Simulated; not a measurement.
# GaS (layers cut from the bulk crystal): band gap by G0W0 on PBE, part 2 of 2

Aim: the quasiparticle gap of GaS (layers cut from the bulk crystal), starting from PBE.

PBE, then G0W0 on it, plane waves, PAW. Known limits of the many-body steps: not at the basis limit; coarse mesh for a sheet; no spin-orbit coupling.

So far. Step 3 (Bands along the symmetry lines): The gap is indirect, with the least direct gap 0.18 eV higher.

### 4. The quasiparticle correction

G0W0 replaces the xc potential by the self-energy, built once from these orbitals. Only a window of levels is corrected, while the sums run over the empty bands that the input names. This step takes PAW set soft_1 files.

This step: G0W0 on PBE, plane waves, PAW; PAW set soft_1.

input.yaml reads:

```yaml
crystal:
  lattice:
    - [3.5916923654, 0.0, 0.0]
    - [-1.7958461827, 3.110496831, 0.0]
    - [0.0, 0.0, 32.5]
  atoms:
    - { symbol: S, position: [0.6666666667, 0.3333333333, 0.4286918866] }
    - { symbol: Ga, position: [0.3333333333, 0.6666666667, 0.4623077254] }
    - { symbol: Ga, position: [0.3333333333, 0.6666666667, 0.5376922746] }
    - { symbol: S, position: [0.6666666667, 0.3333333333, 0.5713081134] }
  periodic: [true, true, false]
kpoints:
  mp_grid: { grid: [6, 6, 1] }
hamiltonian:
  xc: pbe
  pseudopotentials: { kind: paw, paw: { folder: soft_1 } }
scf:
  occupations: { method: fixed }
  convergence: { dr2_threshold: 1.0e-10 }
gw:
  n_empty_bands: 291
  ecut_chi: 50.0
  qp_bands: [v2, c2]
  qp_kpoints: band_edges
  screening: { model: contour_deformation }
```

On the command line:

```bash
$ dft run input.yaml --threads 4 --pin off --max-ram 17510MiB --backend cpu --events-out ev --progress --plain --runs-dir out
```

Numbers of over 12 decimals in the logs are rounded to 6 here.

The log of the run:

```text
[...]
Crystal: 4 atoms, lattice volume = 363.088 Å³
Basis set: ecut = 420 eV, 6985 PW (Γ)
Bands: 23, of which v1, the nominal top of the filled ones, is band 19 counted from 1 (18 counted from 0)
Symmetry: 12 space group operations
[...]
k-points: 7 of 36 (time reversal used)
[...]
SCF iter   1: F=—  HF=-9373.233673 eV  |F-HF|=—  |Δ(HF+E_count)|=         —  Δρ=2.13e-2  dr2=1.88e0  ethr=3.10e-3  ⟨swp⟩=7.0  Hψ=854  notcnv=0  defer=14
[...]
SCF iter  11: F=-9372.788228 eV  HF=-9372.788228 eV  |F-HF|=4.00e-11  |Δ(HF+E_count)|=  1.75e-10  Δρ=4.00e-8  dr2=7.34e-12  ethr=1.00e-12  ⟨swp⟩=14.0  Hψ=1018  notcnv=0
SCF 1 converged in 11 iterations: F = -9372.788228 eV  dr2 = 7.34e-12
[...]
G₀W₀ screening: q 1/7
[... further progress lines ...]
SCF converged after 11 iterations
Free energy (F): -9372.788228 eV
[...]
Internal energy: -9372.788228 eV  (E = F + TS)
E sigma→0 (E₀):  -9372.788228 eV
Fermi energy:    -6.268082 eV
[...]
--- Band table (eV; the first three rows and the last of 7) ---
  k-point 0: bands = [... 15 lower, -7.0780, -6.9811, -6.9811, -6.3725, -3.6594, -2.5907, -0.8715, -0.8715]
  k-point 1: bands = [... 15 lower, -8.2766, -7.4712, -7.3319, -6.2681, -2.7135, -2.3524, -0.9696, -0.4808]
  k-point 2: bands = [... 15 lower, -8.3849, -8.1052, -7.9092, -6.6950, -3.4966, -3.0297, -1.0816, -0.9918]
  k-point 6: bands = [... 15 lower, -9.9873, -8.4445, -7.8152, -7.6160, -3.5174, -2.3695, -1.2677, -0.4641]
--- G₀W₀: contour deformation, 6 samples at zero and on the imaginary axis and 2 off it, 36 q-points, 291 empty bands' worth ---
  eigenvalues of the whole cell's RPA ε∞ on this k-mesh (on a slab, of 1 + 4πα/V) = 1.1883, 2.4164, 2.4164; static W/v taken at q = 0 is 0.583763
  gw.qp_kpoints: band_edges: 7 of 7 stored k-points solved, in 1 pass; an edge of the gap read off the rows below is read off those points alone
    ik  band        ε_KS         Σx   Σc(E_QP)       V_xc       Z   E_QP_lin       E_QP  E_QP is
     0    18     -6.9811   -19.1823     2.1486   -16.5144  0.7571    -7.5050    -7.5003  root
     0    19     -6.3725   -16.3634     1.7012   -14.0174  0.7631    -7.0245    -7.0173  root
     0    20     -3.6594   -10.0089    -3.2656   -14.2962  0.7885    -2.6220    -2.6377  root
     0    21     -2.5907    -8.6783    -3.6410   -13.3136  0.7883    -1.5793    -1.5965  root
     1    18     -7.3319   -18.9498     2.2319   -16.1611  0.7542    -7.8943    -7.8886  root
     1    19     -6.2681   -16.6288     1.7011   -14.3116  0.7639    -6.8905    -6.8842  root
     1    20     -2.7135   -10.4492    -3.4522   -15.0432  0.7763    -1.5476    -1.5717  root
     1    21     -2.3524    -7.6690    -3.6397   -12.1966  0.7839    -1.4494    -1.4646  root
     2    18     -7.9092   -18.6847     2.4038   -15.6709  0.7485    -8.5268    -8.5191  root
     2    19     -6.6950   -16.6890     1.7485   -14.3230  0.7613    -7.3192    -7.3125  root
     2    20     -3.4966    -7.6792    -3.2620   -11.6186  0.7902    -2.8123    -2.8193  root
     2    21     -3.0297    -9.6859    -3.4221   -14.2133  0.7804    -1.9033    -1.9244  root
     3    18     -8.0844   -17.8265     2.7317   -14.4387  0.7279    -8.7531    -8.7404  root
     3    19     -7.4620   -15.9680     1.8292   -13.4435  0.7573    -8.1673    -8.1573  root
     3    20     -3.7251    -8.2948    -3.1307   -12.0540  0.7883    -3.0909    -3.0967  root
     3    21     -3.4711    -9.5465    -3.2808   -13.8937  0.7847    -2.3865    -2.4047  root
     4    18     -8.2224   -18.2977     2.4159   -15.2429  0.7450    -8.8705    -8.8612  root
     4    19     -6.4222   -16.8767     1.7363   -14.5400  0.7627    -7.0287    -7.0227  root
     4    20     -2.5116    -8.1389    -3.4277   -12.3377  0.7793    -1.7293    -1.7406  root
     4    21     -2.2549   -10.8355    -3.6171   -15.7157  0.7663    -0.9567    -0.9917  root
     5    18     -8.0071   -17.9064     2.7244   -14.5108  0.7297    -8.6911    -8.6782  root
     5    19     -7.1725   -16.3844     1.8125   -13.9160  0.7594    -7.8366    -7.8284  root
     5    20     -3.1572    -8.2454    -3.1815   -12.0547  0.7825    -2.5230    -2.5294  root
     5    21     -2.6418   -10.0405    -3.4427   -14.6564  0.7753    -1.4425    -1.4685  root
     6    18     -7.8152   -18.0227     2.6939   -14.6727  0.7320    -8.4825    -8.4712  root
     6    19     -7.6160   -15.8838     1.7584   -13.4355  0.7626    -8.3149    -8.3058  root
     6    20     -3.5174    -7.3672    -3.1399   -11.0563  0.7878    -2.9636    -2.9682  root
     6    21     -2.3695   -10.0417    -3.5550   -14.7971  0.7733    -1.1398    -1.1690  root
```

The job ended after 2 min (4 threads of Arm Neoverse V2, shared host; peak memory 2.8 GiB; 7.6 min of CPU time).

This step gave:

```
bands summed                                 : 310
plane waves in the screening matrix          : 277
q-points in the mesh                         : 36
G0W0 gap on the mesh                         : 3.788 eV
k of the valence top                         : 0, 0.1667, 0
k of the conduction bottom                   : 0, -0.5, 0
starting gap on the mesh                     : 2.543 eV
Z at the valence top                         : 0.7639
Z at the conduction bottom                   : 0.7883
least direct G0W0 gap on the computed points : 4.380 eV
```

The gap on the mesh goes from 2.54 eV to 3.79 eV, a correction of +1.24 eV. Between the two edge states, bare exchange in place of the xc potential would open the gap by 6.08 eV, and correlation takes back 4.83 eV.

Limits: finite bands, cutoff and mesh; coarse mesh for a sheet; no spin-orbit coupling. v1 is the top filled band, c1 the lowest empty one. The levels before and after the correction (eV, zero at the valence-band top of each column):

```csv
,conduction bottom,valence top
Kohn-Sham,2.54,0.00
G0W0,3.79,0.00
```

```
                    level  occupation  energy (eV)
Kohn-Sham  (0 0.167 0) v2           2       -1.064
Kohn-Sham  (0 0.167 0) v1           2        0.000
Kohn-Sham  (0 0.167 0) c1           0        3.555
Kohn-Sham  (0 0.167 0) c2           0        3.916
Kohn-Sham   (0 -0.5 0) v2           2       -1.816
Kohn-Sham   (0 -0.5 0) v1           2       -1.194
Kohn-Sham   (0 -0.5 0) c1           0        2.543
Kohn-Sham   (0 -0.5 0) c2           0        2.797
     G0W0  (0 0.167 0) v2           2       -1.004
     G0W0  (0 0.167 0) v1           2        0.000
     G0W0  (0 0.167 0) c1           0        5.313
     G0W0  (0 0.167 0) c2           0        5.420
     G0W0   (0 -0.5 0) v2           2       -1.856
     G0W0   (0 -0.5 0) v1           2       -1.273
     G0W0   (0 -0.5 0) c1           0        3.788
     G0W0   (0 -0.5 0) c2           0        4.479
```

How the two edges are built up, in eV (the quasiparticle level is the starting level plus Σx plus Σc less Vxc):

```
 run               edge  start      Σx     Σc     Vxc     Z     QP
G0W0        valence top  -6.27  -16.63   1.70  -14.31  0.76  -6.88
G0W0  conduction bottom  -3.73   -8.29  -3.13  -12.05  0.79  -3.10
```

The mesh misses an edge: the PBE gap is 2.54 eV on it and 2.54 eV over path and its own mesh together. Taking the shift of +1.24 eV as rigid gives 3.78 eV for the zone.

### 5. Spin-orbit coupling

The many-body steps leave out spin-orbit coupling, so its effect is taken from a two-component run, with twice the bands.

This step: DFT, PBE with spin-orbit coupling, plane waves, PAW; PAW set soft_1.

input.yaml reads:

```yaml
crystal:
  lattice:
    - [3.5916923654, 0.0, 0.0]
    - [-1.7958461827, 3.110496831, 0.0]
    - [0.0, 0.0, 32.5]
  atoms:
    - { symbol: S, position: [0.6666666667, 0.3333333333, 0.4286918866] }
    - { symbol: Ga, position: [0.3333333333, 0.6666666667, 0.4623077254] }
    - { symbol: Ga, position: [0.3333333333, 0.6666666667, 0.5376922746] }
    - { symbol: S, position: [0.6666666667, 0.3333333333, 0.5713081134] }
  periodic: [true, true, false]
kpoints:
  mp_grid: { grid: [6, 6, 1] }
  band_path:
    path:
      - [0.0, 0.0, 0.0]
      - [0.5, 0.0, 0.0]
      - [0.3333333333, 0.3333333333, 0.0]
      - [0.1, 0.1, 0.0]
    npoints: 1
hamiltonian:
  xc: pbe
  pseudopotentials: { kind: paw_fr, paw: { folder: soft_1 } }
scf:
  occupations: { method: fixed }
  n_extra_bands: 10
magnetization:
  noncollinear: true
  spin_orbit: true
output:
  eigenvalues: true
  forces: true
  stress: true
```

The log of the run:

```text
[...]
non-collinear run that drives no moment, with spin-orbit: no starting moment large enough to seed its density (crystal.atoms[].spin), no starting occupations that ask for one, no magnetisation constraint and no magnetic field, so the semilocal B_xc is pinned to zero
Crystal: 4 atoms, lattice volume = 363.088 Å³
Basis set: ecut = 420 eV, 6985 PW (Γ), exchange–correlation on 50×50×450 points (8 copies of the dense FFT grid, shifted against one another)
Bands: 48, of which v1, the nominal top of the filled ones, is band 38 counted from 1 (37 counted from 0)
Symmetry: 12 space group operations + 12 with time reversal
[...]
k-points: 7 of 36 (time reversal used)
Projection manifold: j_resolved (fully-relativistic pseudo-atomic orbitals)
[...]
SCF iter   1: F=—  HF=-9373.399079 eV  |F-HF|=—  |Δ(HF+E_count)|=         —  Δρ=2.13e-2  dr2=1.88e0  dr2_m=0.00e0 (ungated)  ethr=3.10e-3  |M|=0.00e0 ∫|m|=0.00e0 μB  |m|>n=0.0e0 m-floor=0.0e0 τ_xc=0.0e0  β_m=0.30  ⟨swp⟩=7.3  Hψ=1792  notcnv=0  defer=42
[...]
spin=Noncollinear: Resta preconditioning applied to the charge; magnetization (m_x, m_y, m_z) channels mix plain (no charge-response kernel on spin).
SCF iter   2: F=—  HF=-9373.023499 eV  |F-HF|=—  |Δ(HF+E_count)|=   3.76e-1  Δρ=1.38e-2  dr2=5.20e-1  dr2_m=0.00e0 (ungated)  ethr=3.10e-3  |M|=0.00e0 ∫|m|=0.00e0 μB  |m|>n=0.0e0 m-floor=0.0e0 τ_xc=0.0e0  β_m=0.44  ⟨swp⟩=3.9  Hψ=579  notcnv=0  defer=42
[...]
SCF iter   9: F=-9372.959139 eV  HF=-9372.959139 eV  |F-HF|=2.09e-8  |Δ(HF+E_count)|=   1.27e-7  Δρ=2.49e-6  dr2=2.28e-8  dr2_m=0.00e0 (ungated)  ethr=2.63e-10  |M|=0.00e0 ∫|m|=0.00e0 μB  |m|>n=0.0e0 m-floor=0.0e0 τ_xc=0.0e0  ⟨swp⟩=25.9  Hψ=2816  notcnv=0
SCF 1 converged in 9 iterations: F = -9372.959139 eV  dr2 = 2.28e-8
[...]
SCF converged after 9 iterations
Magnetization: |M| = 0.0000 μB,  M = (+0.0000, +0.0000, +0.0000) μB
Absolute magnetization: 0.0000 μB (∫|m|)
  site 0: m = (+0.0000, +0.0000, +0.0000) μB, |m| = 0.0000 μB  (R = 0.97 Å)
  site 1: m = (+0.0000, +0.0000, +0.0000) μB, |m| = 0.0000 μB  (R = 0.97 Å)
  site 2: m = (+0.0000, +0.0000, +0.0000) μB, |m| = 0.0000 μB  (R = 0.97 Å)
  site 3: m = (+0.0000, +0.0000, +0.0000) μB, |m| = 0.0000 μB  (R = 0.97 Å)
Free energy (F): -9372.959139 eV
[...]
Internal energy: -9372.959139 eV  (E = F + TS)
E sigma→0 (E₀):  -9372.959139 eV
Fermi energy:    -6.266958 eV
[...]
--- Forces (eV/Å), atoms counted from 1 ---
  atom   1  S      0.00000000     0.00000000    -0.07769519
  atom   2  Ga     0.00000000     0.00000000    -0.05627995
  atom   3  Ga     0.00000000     0.00000000     0.05627995
  atom   4  S      0.00000000     0.00000000     0.07769519
  max |Σ_I F_I| component: 9.95e-17 eV/Å
--- 2D stress c σ (N/m, compression-positive) ---
        1.309318       0.000000       0.000000
        0.000000       1.309318       0.000000
        0.000000       0.000000       0.000000
  P = ½ c Tr σ = 1.3093 N/m
--- Band table (eV; the first three rows and the last of 7) ---
  k-point 0: bands = [... 34 lower, -6.9460, -6.9460, -6.3691, -6.3691, -3.6590, -3.6590, -2.5922, -2.5922, ... 6 higher]
  k-point 1: bands = [... 34 lower, -7.3324, -7.3324, -6.2670, -6.2670, -2.7132, -2.7132, -2.3540, -2.3540, ... 6 higher]
  k-point 2: bands = [... 34 lower, -7.9099, -7.9099, -6.6942, -6.6942, -3.4966, -3.4966, -3.0293, -3.0293, ... 6 higher]
  k-point 6: bands = [... 34 lower, -7.8225, -7.8081, -7.6259, -7.6061, -3.5270, -3.5067, -2.3825, -2.3556, ... 6 higher]
  ° read free of the cell's end (the report's vacuum.weakly_bound_levels)
```

It took 15 s on 4 threads; peak memory 1.6 GiB.

This step gave:

```
gap                             : 2.535 eV
valence top at                  : k = (0.100, 0.100, 0.000)
conduction bottom at            : M
least direct gap                : 2.710 eV
cell height                     : 32.5 Å
thickness between outer atoms   : 4.635 Å
ionisation potential (top face) : 6.260 eV
electron affinity (top face)    : 3.725 eV
```

The gap is that of PBE.

With spin-orbit coupling the PBE gap goes from 2.537 eV to 2.535 eV, a change of −0.002 eV, read at the same corners and edge points and on the mesh. Added to the G0W0 gap, 3.782 eV (3.788 eV on the mesh, less 0.006 eV for edges off it), it gives 3.780 eV.

### 6. What came out

| Property | Result |
| --- | --- |
| PBE gap | 2.54 eV, indirect |
| G0W0 gap on the mesh | 3.79 eV, from k = (0.000, 0.167, 0.000) to k = (0.000, -0.500, 0.000) |
| G0W0 gap over the zone (rigid shift) | 3.78 eV |
| with the spin-orbit change | 3.78 eV |
| GW settings | 6×6×1 mesh, 291 empty bands, screening to 50 eV, PAW set soft_1 files |
| known limits | not at the basis limit; coarse mesh for a sheet |

In words: G0W0 changes the gap by +1.24 eV, from 2.54 eV to 3.79 eV on the mesh: the valence edge shifts by −0.62 eV and the conduction edge by +0.63 eV on the run's own scale; in a sheet such absolute shifts are far from their band limit. Z is 0.76 and 0.79 at the edges, as usual for well-defined quasiparticles. The GW step took 2 min, about 25 times the 4.7 s of the PBE step. The run is at finite bands, cutoff and mesh; with a second rung (141 bands and 28 eV gave 3.72 eV, 310 bands and 50 eV 3.79 eV), a line in one over the bands estimates the limit at 3.84 eV on this mesh. The mesh in the plane is coarse for a sheet; gap and any exciton binding can still move on denser ones.

[Paths, hosts, dates, memory and timing lines, banners, echoed tables and standing remarks are left out of the program output.]

[Logs are printed without paths, hosts, clocks, repeated set-up lines and the standing remarks that a program may print on its own settings, such as how far it seeks lower states.]

[Runs of the session that timed out or met a known fault of the program may be left out.]

[Cells called generated may have been cut or substituted from an entry of the Crystallography Open Database or the Materials Project.]

[Hosts, paths, dates, database ids (printed as entryN), source tags and the programs' standing remarks are cut or masked in the printed files.]
